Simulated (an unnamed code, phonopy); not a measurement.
Records of electronic-structure calculations.

## Grüneisen parameters and expansion of GaP (F-43m)

It takes space group F-43m (No. 216, cubic). Conventional cell: a = 5.506 Å, b = 5.506 Å, c = 5.506 Å, α = 90.00°, β = 90.00°, γ = 90.00°. Nearest to Ga lie 4 P at 2.38 Å. P has 4 Ga at 2.38 Å nearest. Farther neighbours are not listed.

* method: DFT PBE, scalar-relativistic, plane waves, PAW
* program: the unnamed code and phonopy 4.10.0
* settings of one run: cutoff 420 eV, 8×8×8 k-mesh, fixed occupations, 4×4×4 q-mesh
* cost: 14 runs, 11 min in all on 2 threads of Intel Xeon 6975P-C (Granite Rapids), shared host (the runs of this entry)
* notes: The program’s warnings: field response mesh resolution and phonon interpolation lacks quadrupole term. The log warns that the k-mesh is coarse for the response calculation and asks for a check on a denser one.
* volume expansion coefficient at 300 K: 18.54 1e-6/K
* isothermal bulk modulus at 300 K: 73.65 GPa
* C_P at 300 K: 22.13 J/mol-atom/K
* Grüneisen parameter at 300 K: 0.785
* mean mode Grüneisen parameter at 300 K: 0.767

Near room temperature GaP expands by 18.5 × 10⁻⁶/K in volume by PBE, with C_P = 22.1 J/(mol K) per mole of atoms and B_T = 73.7 GPa. C_P at room temperature is 89 % of the classical 3R an atom, so the stiffest modes are still partly frozen out.

[Hosts, paths, dates, database ids (printed as entryN), source tags and the programs' standing remarks are cut or masked in the printed files.]

[A step with changed settings may run another functional than the one named; its input shows which.]
